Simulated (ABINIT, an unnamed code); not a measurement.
# Excitons of TaAgO3 (Pm-3m): kernels and approximations, part 3 of 3

Aim: the absorption spectrum of TaAgO3 (Pm-3m) with electron-hole interaction, and what each part of the kernel does.

ABINIT 10.8.3.22 (patched build) and the unnamed code; PBEsol and many-body steps on it, plane waves. Known limits of the many-body steps: not at the basis limit; d shell near the gap, gap tends to lie low; no spin-orbit coupling; coarse k mesh; bindings not settled in the k mesh.

So far. Step 7 (Beyond Tamm-Dancoff): The lowest state lies at 2.530 eV, 0.398 eV under the direct gap. Step 9 (Dielectric constant by perturbation theory): The field response gives a mean ε∞ of 6.75, which the model screening below takes as its input.

## (11) Empty states on the mesh, 4×4×4 mesh, 42 bands

This step: DFT, PBEsol, plane waves, norm-conserving pseudopotentials.

File run.abi:

```
acell 3*1.0 Angstrom
rprim 
  3.999370000000 0.000000000000 0.000000000000
  0.000000000000 3.999370000000 0.000000000000
  0.000000000000 0.000000000000 3.999370000000
ntypat 3
znucl 73 47 8
natom 5
typat 1 2 3 3 3
xred 
  0.000000000000 0.000000000000 0.000000000000
  0.500000000000 0.500000000000 0.500000000000
  0.000000000000 0.000000000000 0.500000000000
  0.000000000000 0.500000000000 0.000000000000
  0.500000000000 0.000000000000 0.000000000000
pp_dirpath "pseudos"
pseudos "Ta.upf, Ag.upf, O.upf"
ecut 37
ngkpt 4 4 4
nshiftk 1
shiftk 0.11 0.21 0.31
kptopt 3
chksymbreak 0
iscf -2
irdden 1
istwfk *1
nband 42
nbdbuf 4
tolwfr 1e-09
nstep 60
prtvol 0
indata_prefix "in"
outdata_prefix "out"
tmpdata_prefix "tmp"
```

Launch:

```
abinit run.abi > log
```

Numbers of over 12 decimals in the logs are rounded to 6 here.

The program printed:

```text
.Version 10.8.3.22 of ABINIT. v10.8.2 released Aug 2026.

 Symmetries : space group Pm -3 m (#221); Bravais cP (primitive cubic)
[... echo of the input left out ...]
== DATASET  1 ==================================================================
-   mpi_nproc: 1, omp_nthreads: -1 (-1 if OMP is not activated)

--- !DatasetInfo
iteration_state: {dtset: 1, }
dimensions: {natom: 5, nkpt: 64, mband: 42, nsppol: 1, nspinor: 1, nspden: 1, mpw: 4667, }
cutoff_energies: {ecut:  37.0, pawecutdg:  -1.0, }
[...]
0.18528    0.28935    0.30532    0.30877    0.31115    0.46089    0.46800    0.62758
   0.63894    0.64899    0.68043    0.69637    0.70881    0.90965    0.92623    0.94701
   0.97084    0.99135
 prteigrs : prtvol=0 or 1, do not print more k-points.

== END DATASET(S) ==============================================================
================================================================================

 -outvars: echo values of variables after computation  --------
            nband          42
             nkpt          64
          spgroup         221
 [... the other variables as echoed above ...]

 Calculation completed.
```

Hardware: 1 MPI rank of Arm Neoverse V1, shared host.

This step gave:

| Item | Value |
| --- | --- |
| gap | 1.855 eV |
| k of the valence top | -0.4725, -0.4475, 0.0775 |
| k of the conduction bottom | 0.0275, 0.0525, 0.0775 |
| least direct gap | 2.331 eV |
| k points computed | 64 |
| lowest point of the top converged band, above the valence top | 14.72 eV |

On this mesh the gap is 1.855 eV.

## (12) Denser, shifted k mesh (4×4×4)

This step: Bethe-Salpeter equation on PBEsol with a scissors shift, plane waves, norm-conserving pseudopotentials.

run.abi: that of step 11 with these lines changed.

```diff
@@ -23,10 +23,23 @@
 chksymbreak 0
-iscf -2
+istwfk *1
+occopt 1
+irdwfk 1
+optdriver 99
+bs_calctype 1
+mbpt_sciss 0.757 eV
+bs_loband 12
+nband 31
+bs_exchange_term 1
+bs_coulomb_term 21
+bs_coupling 0
+bs_algorithm 2
+bs_freq_mesh 0 9 0.05 eV
+zcut 0.15 eV
+ecuteps 3
+ecutwfn 18.5
+inclvkb 2
+mdf_epsinf 6.75
 irdden 1
-istwfk *1
-nband 42
-nbdbuf 4
-tolwfr 1e-09
-nstep 60
-prtvol 0
+bs_haydock_niter 300
+bs_haydock_tol -0.02 0
 indata_prefix "in"
```

Launch:

```
abinit run.abi > log
```

The program printed:

```text
.Version 10.8.3.22 of ABINIT. v10.8.2 released Aug 2026.

 Symmetries : space group Pm -3 m (#221); Bravais cP (primitive cubic)
[... echo of the input left out ...]
== DATASET  1 ==================================================================
-   mpi_nproc: 1, omp_nthreads: -1 (-1 if OMP is not activated)

--- !DatasetInfo
iteration_state: {dtset: 1, }
dimensions: {natom: 5, nkpt: 64, mband: 31, nsppol: 1, nspinor: 1, nspden: 1, mpw: 1654, }
cutoff_energies: {ecut:  18.5, pawecutdg:  -1.0, }
[...]
0.0500   5.6885   0.0038   5.0441   0.0022   5.7334   0.0035
   0.1000   5.6904   0.0076   5.0452   0.0043   5.7352   0.0071
[...]
0.4000   5.7284   0.0310   5.0669   0.0176   5.7707   0.0289
   0.4500   5.7393   0.0352   5.0731   0.0198   5.7809   0.0327

== END DATASET(S) ==============================================================
================================================================================

 -outvars: echo values of variables after computation  --------
           etotal      0.0000000000E+00
            nband          31
             nkpt          64
          spgroup         221
 [... the other variables as echoed above ...]

 Calculation completed.
```

Numbers from this step:

| Item | Value |
| --- | --- |
| direct gap of the transition levels | 3.089 eV |
| transitions in the window | 5376 |
| Coulomb term of one mesh cell | 0.3788 eV |

## (13) The runs together

| run | mesh | transitions | broadening (eV) | direct gap (eV) | lowest state (eV) | binding (eV) | mesh cell's term (eV) | tallest peak (eV) | height |
| --- | --- | --- | --- | --- | --- | --- | --- | --- | --- |
| excitons | 2×2×2 | 672 | 0.15 | 2.928 | 2.529 | 0.399 | 0.437 | 2.55 | 32.0 |
| triplet (no exchange term) | 2×2×2 | 352 | 0.15 | 2.928 | 2.493 | 0.436 | 0.437 | - | - |
| beyond Tamm-Dancoff | 2×2×2 | 352 | 0.15 | 2.928 | 2.530 | 0.398 | 0.437 | 2.55 | 30.1 |
| RPA with local fields (no direct term) | 2×2×2 | 672 | 0.15 | 2.928 | - | - | - | 4.35 | 23.6 |
| model screening | 2×2×2 | 672 | 0.15 | 2.928 | - | - | 0.758 | 2.30 | 27.7 |
| denser, shifted k mesh (4×4×4) | 4×4×4 | 5376 | 0.15 | 3.089 | - | - | 0.379 | 4.05 | 8.24 |

## (14) Results

```
excitons                               : lowest state 2.529 eV (not settled in the k mesh)
triplet (no exchange term)             : lowest state 2.493 eV (not settled in the k mesh)
beyond Tamm-Dancoff                    : lowest state 2.530 eV (not settled in the k mesh)
RPA with local fields (no direct term) : tallest peak 4.3 eV
model screening                        : tallest peak 2.3 eV
denser, shifted k mesh (4×4×4)         : tallest peak 4.0 eV
```

**Reading.** On the 2×2×2 mesh the lowest exciton lies at 2.529 eV, 0.399 eV below the direct gap; one cell of the mesh carries a screened Coulomb term of 0.44 eV, so this binding is not shown settled. That state is dark or weak; the first strong one lies at 2.543 eV. Bindings below are those of the lowest state. The rigid shift leaves the direct gap −0.53 eV from the G0W0 value, so all exciton energies with it are off by about as much; bindings are little touched. Triplet (no exchange term), against «excitons (2×2×2)»: the lowest state moves by −0.036 eV (keys changed: bs_loband, nband, bs_exchange_term and bs_freq_mesh). Triplets are dark. Beyond Tamm-Dancoff, against «excitons (2×2×2)»: the lowest state stays within 0.01 eV (keys changed: bs_loband, nband, bs_coupling and bs_freq_mesh). RPA with local fields (no direct term), against «excitons (2×2×2)»: the tallest peak goes from 2.55 eV to 4.35 eV (keys changed: bs_coulomb_term, bs_algorithm, bs_haydock_niter and bs_haydock_tol). Model screening, against «excitons (2×2×2)»: the tallest peak goes from 2.55 eV to 2.30 eV (keys changed: bs_coulomb_term, bs_algorithm, irdscr, mdf_epsinf, irdden, bs_haydock_niter and bs_haydock_tol). Denser, shifted k mesh (4×4×4), against «model screening (2×2×2)»: the tallest peak goes from 2.30 eV to 4.05 eV (keys changed: ngkpt, shiftk, kptopt and ecuteps). For «beyond Tamm-Dancoff» the program prints the energy to 0.01 eV alone, so further digits and smaller shifts mean nothing. A rigid shift treats all transitions alike. In the G0W0 table the openings from the upper filled bands to the empty bands at the same k run from +0.75 to +2.25 eV (median +1.52), where the shift is +0.76 eV, so peaks stand off by such differences. Lines within a few meV of each other can be one level split by numerical noise, or distinct levels. Screening is static and electronic alone, and only transitions inside the band window count. The 2×2×2 mesh is coarse for this cell, which bears on the long-range parts of exchange and screening. A d shell, filled or nearly so, lies near the gap. One-shot GW converges very slowly in bands there, not always from below, and on a semilocal start the gap tends to come out low; starts rich in exact exchange can overshoot instead. The many-body steps are scalar-relativistic: spin-orbit coupling is not in them.

[Paths, hosts, dates, memory and timing lines, banners, echoed tables and standing remarks are left out of the program output.]

[Logs are printed without paths, hosts, clocks, repeated set-up lines and the standing remarks that a program may print on its own settings, such as how far it seeks lower states.]

[Runs of the session that timed out or met a known fault of the program may be left out.]

[Hosts, paths, dates, database ids (printed as entryN), source tags and the programs' standing remarks are cut or masked in the printed files.]

[G0W0 gaps are taken among the corrected bands and points alone; a level outside them can change the order at an edge.]

[Where the unnamed code stands beside ABINIT at settings called matched, ABINIT's density can come from a denser mesh and the files from another edition; pairs whose starting gaps differed by over 0.03 eV were left out, so agreement reads better than it is.]
